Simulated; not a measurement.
# Glassy 65SiO2-10Al2O3-25Li2O (mol %) (128 atoms) under strain

Aim: relax glassy 65SiO2-10Al2O3-25Li2O (mol %) (128 atoms), then change its volume and shape to read moduli from the stress.

Main program and level: unnamed code; Kohn-Sham DFT, r2SCAN, PAW (set soft_2), plane waves.

**1. The starting structure**

The cell holds 128 atoms: 26 Si, 8 Al, 20 Li and 74 O. Its edges and angles: a = 11.515 Å, b = 11.515 Å, c = 11.515 Å, α = 90.0°, β = 90.0°, γ = 90.0°. 128 atoms (26 Si, 8 Al, 20 Li, 74 O) placed at random at 2.38 g/cm³, melted at 4000 K for 10 ps at fixed volume with the Morse and Coulomb pair potential with partial charges (Pedone, Malavasi, Menziani, Cormack and Segre, J. Phys. Chem. B 110, 11780 (2006)). Quenched from 4000 K to 300 K at 100 K/ps and fixed volume, held 10 ps at zero pressure.

What the set-up can't give: The quench rate of 100 K/ps is many orders above laboratory rates, so the cell is likely richer in defects and strain than a real sample. The network of bonds at the start is that of the classical potential that made the cell, and needn't be the one that DFT or experiment would give. The Brillouin zone is sampled at Γ only.

**2. Single point at the start**

The forces at the start show how far the geometry lies from a minimum of this functional.

input.yaml reads:

```yaml
crystal:
  lattice:
    - [11.51499, 0.0, 0.0]
    - [0.0, 11.51499, 0.0]
    - [0.0, 0.0, 11.51499]
  atoms:
    - { symbol: Si, position: [0.15305, 0.96522, 0.37825] }
    - { symbol: Si, position: [0.80406, 0.65741, 0.40218] }
    - { symbol: Si, position: [0.90154, 0.70118, 0.73061] }
    - { symbol: Si, position: [0.38315, 0.76874, 0.70292] }
    - { symbol: Si, position: [0.78331, 0.14316, 0.08951] }
    - { symbol: Si, position: [0.52352, 0.44422, 0.16677] }
    - { symbol: Si, position: [0.2292, 0.127, 0.95073] }
    - { symbol: Si, position: [0.81899, 0.00575, 0.51637] }
    - { symbol: Si, position: [0.60942, 0.81787, 0.31395] }
    - { symbol: Si, position: [0.85577, 0.27989, 0.48142] }
    - { symbol: Si, position: [0.44863, 0.22651, 0.5733] }
    - { symbol: Si, position: [0.08435, 0.22315, 0.35972] }
    - { symbol: Si, position: [0.78048, 0.49434, 0.6285] }
    - { symbol: Si, position: [0.0475, 0.7423, 0.51092] }
    - { symbol: Si, position: [0.93087, 0.98659, 0.76125] }
    - { symbol: Si, position: [0.42266, 0.31714, 0.94894] }
    - { symbol: Si, position: [0.6569, 0.2667, 0.30363] }
    - { symbol: Si, position: [0.21949, 0.48708, 0.93118] }
    - { symbol: Si, position: [0.4026, 0.64055, 0.2896] }
    - { symbol: Si, position: [0.26945, 0.58264, 0.53075] }
    - { symbol: Si, position: [0.19458, 0.97071, 0.7396] }
    - { symbol: Si, position: [0.22942, 0.9388, 0.12102] }
    - { symbol: Si, position: [0.82041, 0.33374, 0.90634] }
    - { symbol: Si, position: [0.53741, 0.74916, 0.92319] }
    - { symbol: Si, position: [0.61494, 0.22308, 0.77888] }
    - { symbol: Si, position: [0.71553, 0.56923, 0.01198] }
    - { symbol: Al, position: [0.90839, 0.67206, 0.17416] }
    - { symbol: Al, position: [0.02237, 0.2488, 0.79628] }
    - { symbol: Al, position: [0.57462, 0.0397, 0.45367] }
    - { symbol: Al, position: [0.69003, 0.98869, 0.8829] }
    - { symbol: Al, position: [0.31013, 0.33083, 0.37017] }
    - { symbol: Al, position: [0.30123, 0.71991, 0.0585] }
    [... 90 atom lines left out ...]
    - { symbol: O, position: [0.83445, 0.36721, 0.59099] }
    - { symbol: O, position: [0.7749, 0.74256, 0.71405] }
    - { symbol: O, position: [0.42552, 0.5304, 0.21765] }
    - { symbol: O, position: [0.95122, 0.71325, 0.86129] }
    - { symbol: O, position: [0.34149, 0.23049, 0.25665] }
    - { symbol: O, position: [0.42719, 0.31148, 0.46488] }
kpoints:
  mp_grid: { grid: [1, 1, 1] }
hamiltonian:
  xc: r2scan
scf:
  occupations: { method: fixed }
output:
  forces: true
```

Started as:

```bash
> dft run input.yaml --threads 4 --pin off --max-ram 8192MiB --backend cpu --events-out ev --progress --plain --runs-dir out
```

Numbers of over 12 decimals in the logs are rounded to 6 here.

The program printed:

```text
[...]
Pseudopotentials: kind: paw
Pseudopotential: Si, paw, valence charge 4, recommended cutoff 500 eV (meta_gga), Si.paw
Pseudopotential: Al, paw, valence charge 3, recommended cutoff 500 eV (meta_gga), Al.paw
Pseudopotential: Li, paw, valence charge 3, recommended cutoff 500 eV (meta_gga), Li.paw
Pseudopotential: O, paw, valence charge 6, recommended cutoff 500 eV (meta_gga), O.paw
[... 6 lines on functional and potentials left out ...]
Crystal: 128 atoms, lattice volume = 1526.830 Å³
Basis set: ecut = 500 eV, 38641 PW (Γ), exchange–correlation on 360×360×360 points (64 copies of the dense FFT grid, shifted against one another)
Bands: 444, of which v1, the nominal top of the filled ones, is band 316 counted from 1 (315 counted from 0)
Symmetry: 1 space group operations
Space group: P1 (ITA 1), of the structure as read, at distance tolerance 1.2e-4 Å
k-points: 1
[... 12 lines on functional and potentials left out ...]
Initial density: superposition of atomic densities (neutral atoms: chi_scale 0, normalization atom), corrected by the library's trained network
Initial wavefunctions: pseudopotential atomic-orbital guess
[...]
SCF iter   1: F=—  HF=-67273.386429 eV  |F-HF|=—  |Δ(HF+E_count)|=         —  Δρ=7.33e-3  dr2=8.70e-1  dr2_τ=9.32e0  ethr=1.77e-3  ⟨swp⟩=5.0  Hψ=1542  notcnv=0  defer=126
preconditioner: auto → Resta (q_TF=auto, 2.355 Å⁻¹)  ε∞=2.7  [insulator: Δε(μ)=4.577 eV  Ē_g=17.518 eV  n_scr=340 (ndim 8)  ℏωp=23.1 eV  f_vac=0.118  ε∞_Penn≈2.7]
SCF iter   2: F=—  HF=-67276.886676 eV  |F-HF|=—  |Δ(HF+E_count)|=    3.50e0  Δρ=4.61e-3  dr2=2.10e-1  dr2_τ=2.10e-2  ethr=1.38e-4  ⟨swp⟩=3.0  Hψ=755  notcnv=0  defer=126
SCF iter   3: F=—  HF=-67276.862460 eV  |F-HF|=—  |Δ(HF+E_count)|=   2.42e-2  Δρ=1.15e-3  dr2=1.94e-2  dr2_τ=3.21e-3  ethr=3.33e-5  ⟨swp⟩=2.0  Hψ=548  notcnv=0  defer=96
automatic band count: iteration 3 solves 414 bands in place of 444: the levels show a gap, and the empty bands left out lie too high to hold charge; the band table lists the bands solved (type scf.n_extra_bands for more)
SCF iter   4: F=—  HF=-67276.860214 eV  |F-HF|=—  |Δ(HF+E_count)|=   2.25e-3  Δρ=4.99e-4  dr2=2.71e-3  dr2_τ=5.37e-4  ethr=3.07e-6  ⟨swp⟩=2.0  Hψ=562  notcnv=0  defer=96
SCF iter   5: F=—  HF=-67276.859849 eV  |F-HF|=—  |Δ(HF+E_count)|=   3.65e-4  Δρ=1.32e-4  dr2=2.34e-4  dr2_τ=2.16e-5  ethr=4.29e-7  ⟨swp⟩=2.0  Hψ=546  notcnv=0  defer=96
[...]
SCF iter   9: F=—  HF=-67276.863466 eV  |F-HF|=—  |Δ(HF+E_count)|=   2.28e-8  Δρ=2.45e-6  dr2=1.02e-7  dr2_τ=6.92e-9  ethr=1.89e-10  ⟨swp⟩=2.0  Hψ=593  notcnv=0  defer=93
SCF iter  10: F=-67276.863466 eV  HF=-67276.863466 eV  |F-HF|=9.46e-10  |Δ(HF+E_count)|=   2.26e-8  Δρ=1.14e-6  dr2=1.84e-8  dr2_τ=2.30e-9  ethr=1.58e-11  ⟨swp⟩=4.0  Hψ=1053  notcnv=0
SCF 1 converged in 10 iterations: F = -67276.863466 eV  dr2 = 1.84e-8
[...]
SCF converged after 10 iterations
Free energy (F): -67276.863466 eV
Harris-Foulkes:  -67276.863466 eV  (|F-HF|=9.46e-10)
Internal energy: -67276.863466 eV  (E = F + TS)
E sigma→0 (E₀):  -67276.863466 eV
Fermi energy:    3.446390 eV
--- Per-component energies (eV) ---
[...]
Σ components = -67276.863466   (vs F -67276.863466, Δ=0.00e0)
--- Forces (eV/Å), atoms counted from 1 ---
  atom   1  Si    -0.49686504     1.19812761    -0.00543733
  atom   2  Si     0.98256108     0.01397341     4.29396364
  atom   3  Si    -0.82710333    -2.15202140     1.49507995
  atom   4  Si    -0.99992997     1.24888545    -2.25168985
[...]
atom 128  O      1.53230758     0.84885752     0.83936594
  max |Σ_I F_I| component: 4.56e-4 eV/Å
```

It took 65 s on 4 threads of Arm Neoverse V1, shared host; peak memory 4.3 GiB; 4.2 min of CPU time.

The r.m.s. force at the start is 1.2 eV/Å.

**3. Cell and atoms relaxed**

The cell is relaxed with the atoms, since the starting lattice needn't suit this functional.

input.yaml reads:

```yaml
crystal:
  lattice:
    - [11.51499, 0.0, 0.0]
    - [0.0, 11.51499, 0.0]
    - [0.0, 0.0, 11.51499]
  atoms:
    [... the 128 atom lines of step 2 ...]
kpoints:
  mp_grid: { grid: [1, 1, 1] }
hamiltonian:
  xc: r2scan
scf:
  occupations: { method: fixed }
output:
  forces: true
relax:
  f_tol: 0.05
  max_steps: 150
  cell: {}
```

The program printed:

```text
[...]
Crystal: 128 atoms, lattice volume = 1526.830 Å³
Basis set: ecut = 500 eV, 38641 PW (Γ), exchange–correlation on 360×360×360 points (64 copies of the dense FFT grid, shifted against one another)
Bands: 444, of which v1, the nominal top of the filled ones, is band 316 counted from 1 (315 counted from 0)
Symmetry: 1 space group operations
[...]
k-points: 1
[...]
SCF iter   1: F=—  HF=-67273.386431 eV  |F-HF|=—  |Δ(HF+E_count)|=         —  Δρ=7.33e-3  dr2=8.70e-1  dr2_τ=9.32e0  ethr=1.77e-3  ⟨swp⟩=5.0  Hψ=1542  notcnv=0  defer=126
[...]
SCF iter   5: F=—  HF=-67276.859816 eV  |F-HF|=—  |Δ(HF+E_count)|=   3.86e-4  Δρ=1.32e-4  dr2=2.34e-4  dr2_τ=2.16e-5  ethr=4.29e-7  ⟨swp⟩=2.0  Hψ=546  notcnv=0  defer=96
[...]
SCF iter   9: F=—  HF=-67276.863466 eV  |F-HF|=—  |Δ(HF+E_count)|=   2.29e-8  Δρ=2.45e-6  dr2=1.02e-7  dr2_τ=6.94e-9  ethr=1.89e-10  ⟨swp⟩=2.0  Hψ=593  notcnv=0  defer=93
SCF iter  10: F=-67276.863466 eV  HF=-67276.863466 eV  |F-HF|=9.60e-10  |Δ(HF+E_count)|=   2.25e-8  Δρ=1.14e-6  dr2=1.84e-8  dr2_τ=2.31e-9  ethr=1.58e-11  ⟨swp⟩=4.0  Hψ=1053  notcnv=0
SCF 1 converged in 10 iterations: F = -67276.863466 eV  dr2 = 1.84e-8
[...]
relax step   1: F+E_penalty+E_count = -67276.86346628 eV  Δ(F+E_penalty+E_count) = +0.000e0 eV  max|allowed force component| = 4.966e0 eV/Å  Δτ_max = 0.0000 Å  P = +3.529 GPa  Ω = 1526.830 Å³  (10 SCF iters, dr2 threshold 1.00e-7 eV, accepted)
[... from here on, the SCF cycles and remarks between the steps are left out ...]
relax step   2: F+E_penalty+E_count = -67282.22201783 eV  Δ(F+E_penalty+E_count) = -5.359e0 eV  max|allowed force component| = 2.785e0 eV/Å  Δτ_max = 0.1905 Å  P = +1.675 GPa  Ω = 1535.183 Å³  energy of the carried Pulay correction = -3.104e-3 eV  (7 SCF iters, dr2 threshold 1.28e-5 eV, accepted)
relax step   3: F+E_penalty+E_count = -67285.47381654 eV  Δ(F+E_penalty+E_count) = -3.252e0 eV  max|allowed force component| = 5.965e-1 eV/Å  Δτ_max = 0.1914 Å  P = -0.047 GPa  Ω = 1536.963 Å³  energy of the carried Pulay correction = -3.763e-3 eV  (7 SCF iters, dr2 threshold 1.28e-5 eV, accepted)
relax step   4: F+E_penalty+E_count = -67286.19531802 eV  Δ(F+E_penalty+E_count) = -7.215e-1 eV  max|allowed force component| = 4.003e-1 eV/Å  Δτ_max = 0.2000 Å  P = +0.017 GPa  Ω = 1537.357 Å³  energy of the carried Pulay correction = -3.909e-3 eV  (7 SCF iters, dr2 threshold 1.28e-5 eV, accepted)
relax step   5: F+E_penalty+E_count = -67286.48230404 eV  Δ(F+E_penalty+E_count) = -2.870e-1 eV  max|allowed force component| = 3.090e-1 eV/Å  Δτ_max = 0.1962 Å  P = -0.131 GPa  Ω = 1540.111 Å³  energy of the carried Pulay correction = -4.928e-3 eV  (7 SCF iters, dr2 threshold 1.00e-5 eV, accepted)
relax step   6: F+E_penalty+E_count = -67286.63957193 eV  Δ(F+E_penalty+E_count) = -1.573e-1 eV  max|allowed force component| = 2.284e-1 eV/Å  Δτ_max = 0.2000 Å  P = +0.007 GPa  Ω = 1540.338 Å³  energy of the carried Pulay correction = -5.011e-3 eV  (7 SCF iters, dr2 threshold 5.97e-6 eV, accepted)
relax step   7: F+E_penalty+E_count = -67286.75028208 eV  Δ(F+E_penalty+E_count) = -1.107e-1 eV  max|allowed force component| = 2.184e-1 eV/Å  Δτ_max = 0.1971 Å  P = +0.016 GPa  Ω = 1541.984 Å³  energy of the carried Pulay correction = -5.619e-3 eV  (8 SCF iters, dr2 threshold 3.26e-6 eV, accepted)
relax step   8: F+E_penalty+E_count = -67286.81649616 eV  Δ(F+E_penalty+E_count) = -6.621e-2 eV  max|allowed force component| = 1.951e-1 eV/Å  Δτ_max = 0.1961 Å  P = -0.018 GPa  Ω = 1542.452 Å³  energy of the carried Pulay correction = -5.792e-3 eV  (8 SCF iters, dr2 threshold 2.98e-6 eV, accepted)
relax step   9: F+E_penalty+E_count = -67286.91634091 eV  Δ(F+E_penalty+E_count) = -9.984e-2 eV  max|allowed force component| = 2.098e-1 eV/Å  Δτ_max = 0.1988 Å  P = -0.005 GPa  Ω = 1542.924 Å³  energy of the carried Pulay correction = -5.966e-3 eV  (8 SCF iters, dr2 threshold 2.38e-6 eV, accepted)
relax step  10: F+E_penalty+E_count = -67287.01797211 eV  Δ(F+E_penalty+E_count) = -1.016e-1 eV  max|allowed force component| = 1.818e-1 eV/Å  Δτ_max = 0.1950 Å  P = -0.032 GPa  Ω = 1542.287 Å³  energy of the carried Pulay correction = -5.731e-3 eV  (8 SCF iters, dr2 threshold 2.75e-6 eV, accepted)
relax step  11: F+E_penalty+E_count = -67287.09351741 eV  Δ(F+E_penalty+E_count) = -7.555e-2 eV  max|allowed force component| = 1.933e-1 eV/Å  Δτ_max = 0.1958 Å  P = -0.022 GPa  Ω = 1540.916 Å³  energy of the carried Pulay correction = -5.225e-3 eV  (8 SCF iters, dr2 threshold 2.07e-6 eV, accepted)
relax step  12: F+E_penalty+E_count = -67287.15233303 eV  Δ(F+E_penalty+E_count) = -5.882e-2 eV  max|allowed force component| = 1.623e-1 eV/Å  Δτ_max = 0.2000 Å  P = +0.015 GPa  Ω = 1539.303 Å³  energy of the carried Pulay correction = -4.629e-3 eV  (8 SCF iters, dr2 threshold 2.33e-6 eV, accepted)
relax step  13: F+E_penalty+E_count = -67287.16942814 eV  Δ(F+E_penalty+E_count) = -1.710e-2 eV  max|allowed force component| = 3.695e-1 eV/Å  Δτ_max = 0.1945 Å  P = -0.063 GPa  Ω = 1538.079 Å³  energy of the carried Pulay correction = -4.176e-3 eV  (8 SCF iters, dr2 threshold 1.65e-6 eV, accepted)
relax step  14: F+E_penalty+E_count = -67287.23017547 eV  Δ(F+E_penalty+E_count) = -6.075e-2 eV  max|allowed force component| = 1.692e-1 eV/Å  Δτ_max = 0.2000 Å  P = +0.001 GPa  Ω = 1539.630 Å³  energy of the carried Pulay correction = -4.750e-3 eV  (7 SCF iters, dr2 threshold 8.53e-6 eV, accepted)
relax step  15: F+E_penalty+E_count = -67287.23386114 eV  Δ(F+E_penalty+E_count) = -3.686e-3 eV  max|allowed force component| = 2.518e-1 eV/Å  Δτ_max = 0.1939 Å  P = +0.022 GPa  Ω = 1540.028 Å³  energy of the carried Pulay correction = -4.897e-3 eV  (7 SCF iters, dr2 threshold 1.79e-6 eV, accepted)
relax step  16: F+E_penalty+E_count = -67287.23124841 eV  Δ(F+E_penalty+E_count) = +2.613e-3 eV  max|allowed force component| = 2.042e-1 eV/Å  Δτ_max = 0.2000 Å  P = +0.029 GPa  Ω = 1538.804 Å³  energy of the carried Pulay correction = -4.444e-3 eV  (7 SCF iters, dr2 threshold 3.96e-6 eV, rejected (line search))
relax step  17: F+E_penalty+E_count = -67287.26103829 eV  Δ(F+E_penalty+E_count) = -2.718e-2 eV  max|allowed force component| = 1.157e-1 eV/Å  Δτ_max = 0.1000 Å  P = +0.016 GPa  Ω = 1539.753 Å³  energy of the carried Pulay correction = -4.795e-3 eV  (10 SCF iters, accepted)
relax step  18: F+E_penalty+E_count = -67287.25855702 eV  Δ(F+E_penalty+E_count) = +2.481e-3 eV  max|allowed force component| = 7.755e-2 eV/Å  Δτ_max = 0.1000 Å  P = -0.002 GPa  Ω = 1541.458 Å³  energy of the carried Pulay correction = -5.425e-3 eV  (8 SCF iters, dr2 threshold 8.36e-7 eV, rejected (line search))
relax step  19: F+E_penalty+E_count = -67287.26761813 eV  Δ(F+E_penalty+E_count) = -6.580e-3 eV  max|allowed force component| = 2.806e-2 eV/Å  Δτ_max = 0.0492 Å  P = +0.008 GPa  Ω = 1540.751 Å³  energy of the carried Pulay correction = -5.164e-3 eV  (11 SCF iters, accepted)
relax step  20: F+E_penalty+E_count = -67287.27178229 eV  Δ(F+E_penalty+E_count) = -4.164e-3 eV  max|allowed force component| = 2.808e-2 eV/Å  Δτ_max = 0.0000 Å  P = +0.003 GPa  Ω = 1540.751 Å³  stress off target by 1.64e-2 GPa  SCF on the basis re-selected at this cell (its energy is not comparable with the rows above)  (6 SCF iters)
basis re-selected at this cell: Δ(F+E_penalty+E_count) = -4.164e-3 eV, ΔP = -0.005 GPa vs the last step (what re-selecting the basis moved, of the pressure what is left beyond the Pulay correction that the steps carried, after the strain that the cell walked since its last selection, [...]
SCF converged after 6 iterations
Free energy (F): -67287.271782 eV
[...]
Internal energy: -67287.271782 eV  (E = F + TS)
E sigma→0 (E₀):  -67287.271782 eV
Fermi energy:    3.173965 eV
[...]
Σ components = -67287.271782   (vs F -67287.271782, Δ=0.00e0)
--- Forces (eV/Å), atoms counted from 1 ---
  atom   1  Si    -0.00291936    -0.00003495     0.00015572
  atom   2  Si     0.01377068    -0.01657730    -0.00075766
  atom   3  Si    -0.00889700    -0.00198266    -0.01519489
  atom   4  Si     0.00795645     0.01106742    -0.00492868
[...]
atom 128  O     -0.00923212     0.00876353    -0.00694019
  max |Σ_I F_I| component: 2.40e-4 eV/Å
--- Stress (GPa, compression-positive) ---
        0.015626       0.001737       0.003552
        0.001747      -0.006014      -0.002006
        0.003539      -0.002015      -0.001228
  P = ⅓ Tr σ = 0.0028 GPa (0.028 kbar)
--- Relaxed structure (19 steps of the walk, 17 accepted, 1 SCFs on fresh bases) ---
  F+E_penalty+E_count = -67287.27178229 eV   max|allowed force component| = 2.808e-2 eV/Å   (the final SCF, on the basis selected at the relaxed cell)
  cell:  # Å, volume = 1540.7509 Å³
    - [11.362406, 0.094437, -0.123423]
    - [0.094437, 11.618289, 0.200470]
    - [-0.123423, 0.200470, 11.676943]
  atoms:
    - { symbol: Si, position: [0.148188, 0.967032, 0.380816] }
    - { symbol: Si, position: [0.792157, 0.658937, 0.404759] }
    - { symbol: Si, position: [0.903719, 0.682645, 0.703706] }
    - { symbol: Si, position: [0.382581, 0.784275, 0.701935] }
[...]
- { symbol: O, position: [0.436119, 0.326969, 0.478346] }
```

Wall time 18 min (4 threads); peak memory 4.3 GiB; 70 min of CPU time.

The relaxation converged after 19 steps, with a largest force component of 0.028 eV/Å.

**4. Single point at the relaxed geometry**

One more single point at the end of the walk gives the fuller output and checks the residual forces.

input.yaml reads:

```yaml
crystal:
  lattice:
    - [11.36241, 0.09444, -0.12342]
    - [0.09444, 11.61829, 0.20047]
    - [-0.12342, 0.20047, 11.67694]
  atoms:
    - { symbol: Si, position: [0.14819, 0.96703, 0.38082] }
    - { symbol: Si, position: [0.79216, 0.65894, 0.40476] }
    - { symbol: Si, position: [0.90372, 0.68265, 0.70371] }
    - { symbol: Si, position: [0.38258, 0.78428, 0.70194] }
    - { symbol: Si, position: [0.78229, 0.14477, 0.08783] }
    - { symbol: Si, position: [0.53007, 0.44282, 0.16604] }
    [... 116 atom lines left out ...]
    - { symbol: O, position: [0.83773, 0.35415, 0.57719] }
    - { symbol: O, position: [0.7728, 0.72636, 0.67551] }
    - { symbol: O, position: [0.4404, 0.5292, 0.22366] }
    - { symbol: O, position: [0.94532, 0.68385, 0.83517] }
    - { symbol: O, position: [0.34695, 0.22439, 0.26456] }
    - { symbol: O, position: [0.43612, 0.32697, 0.47835] }
kpoints:
  mp_grid: { grid: [1, 1, 1] }
hamiltonian:
  xc: r2scan
scf:
  occupations: { method: fixed }
output:
  forces: true
  stress: true
  populations: true
  dos:
    method: { smearing: { sigma: 0.1 } }
    de: 0.1
    projected: { site_lists: { Al: [Al], Li: [Li], O: [O], Si: [Si] } }
  eigenvalues: true
  write_density: true
  write_potential: true
  volumetric_format: npy
```

The program printed:

```text
[...]
Crystal: 128 atoms, lattice volume = 1540.751 Å³
Basis set: ecut = 500 eV, 39133 PW (Γ), exchange–correlation on 360×360×360 points (64 copies of the dense FFT grid, shifted against one another)
Bands: 444, of which v1, the nominal top of the filled ones, is band 316 counted from 1 (315 counted from 0)
Symmetry: 1 space group operations
[...]
k-points: 1
[...]
SCF iter   1: F=—  HF=-67283.887542 eV  |F-HF|=—  |Δ(HF+E_count)|=         —  Δρ=7.15e-3  dr2=8.48e-1  dr2_τ=8.77e0  ethr=1.77e-3  ⟨swp⟩=4.0  Hψ=1726  notcnv=0  defer=124
[...]
SCF iter  10: F=-67287.271779 eV  HF=-67287.271779 eV  |F-HF|=2.82e-9  |Δ(HF+E_count)|=   2.46e-8  Δρ=1.07e-6  dr2=1.73e-8  dr2_τ=2.04e-9  ethr=1.58e-11  ⟨swp⟩=21.0  Hψ=4008  notcnv=0
SCF 1 converged in 10 iterations: F = -67287.271779 eV  dr2 = 1.73e-8
[...]
SCF converged after 10 iterations
Free energy (F): -67287.271779 eV
[...]
Internal energy: -67287.271779 eV  (E = F + TS)
E sigma→0 (E₀):  -67287.271779 eV
Fermi energy:    3.174063 eV
[...]
--- Forces (eV/Å), atoms counted from 1 ---
  atom   1  Si    -0.00345564     0.00004137    -0.00184989
  atom   2  Si     0.01293521    -0.01691096    -0.00130293
  atom   3  Si    -0.00984353    -0.00411267    -0.01784927
  atom   4  Si     0.00835357     0.00881468    -0.00711481
  atom   5  Si    -0.00247513    -0.00010419    -0.01270889
  atom   6  Si     0.00469113     0.00487303     0.00362075
  atom   7  Si     0.00065883     0.01245912    -0.01275002
  atom   8  Si     0.00364221    -0.00627495     0.00526704
  atom   9  Si     0.02039046    -0.01237920    -0.01531162
  atom  10  Si    -0.00159234     0.00476484     0.01835008
  atom  11  Si     0.01266473     0.00883246     0.01017387
  atom  12  Si    -0.00354783     0.00168398    -0.00301332
  atom  13  Si     0.00473282     0.00096438     0.00419712
  atom  14  Si     0.00199626    -0.00724147     0.00051259
[...]
atom 127  O      0.00416306     0.00562521     0.00482710
  atom 128  O     -0.00960174     0.00903412    -0.00762631
  max |Σ_I F_I| component: 2.44e-4 eV/Å
--- Stress (GPa, compression-positive) ---
        0.014561       0.001296       0.003954
        0.001306      -0.006065      -0.001498
        0.003941      -0.001507      -0.000690
  P = ⅓ Tr σ = 0.0026 GPa (0.026 kbar)
--- Band table (eV) ---
[...]
--- Löwdin populations: 128 sites ---
  site symbol       q [e]
     0     Si      2.2350
     1     Si      2.1842
     2     Si      2.3291
[...]
127      O      6.8787
  spilling = 0.012003 (of n_electrons = 632.000000)
```

Elapsed: 1.7 min, on 4 threads; peak memory 4.6 GiB; 6.4 min of CPU time.

The run gave:

* free energy: -67287.2718 eV
* free energy per atom: -525.6818 eV/atom
* SCF cycles: 10
* pressure: 0.002602 GPa
* r.m.s. force component: 0.00728 eV/Å
* longest force: 0.03388 eV/Å
* Fermi energy: 3.174 eV
* gap (highest filled to lowest empty level): 4.559 eV
* spilling of the projection: 0.012

(Part 1 of 2 ends here.)

[Logs are printed without paths, hosts, clocks, repeated set-up lines and the standing remarks that a program may print on its own settings, such as how far it seeks lower states.]

[Hosts, paths, dates, database ids (printed as entryN), source tags and the programs' standing remarks are cut or masked in the printed files.]
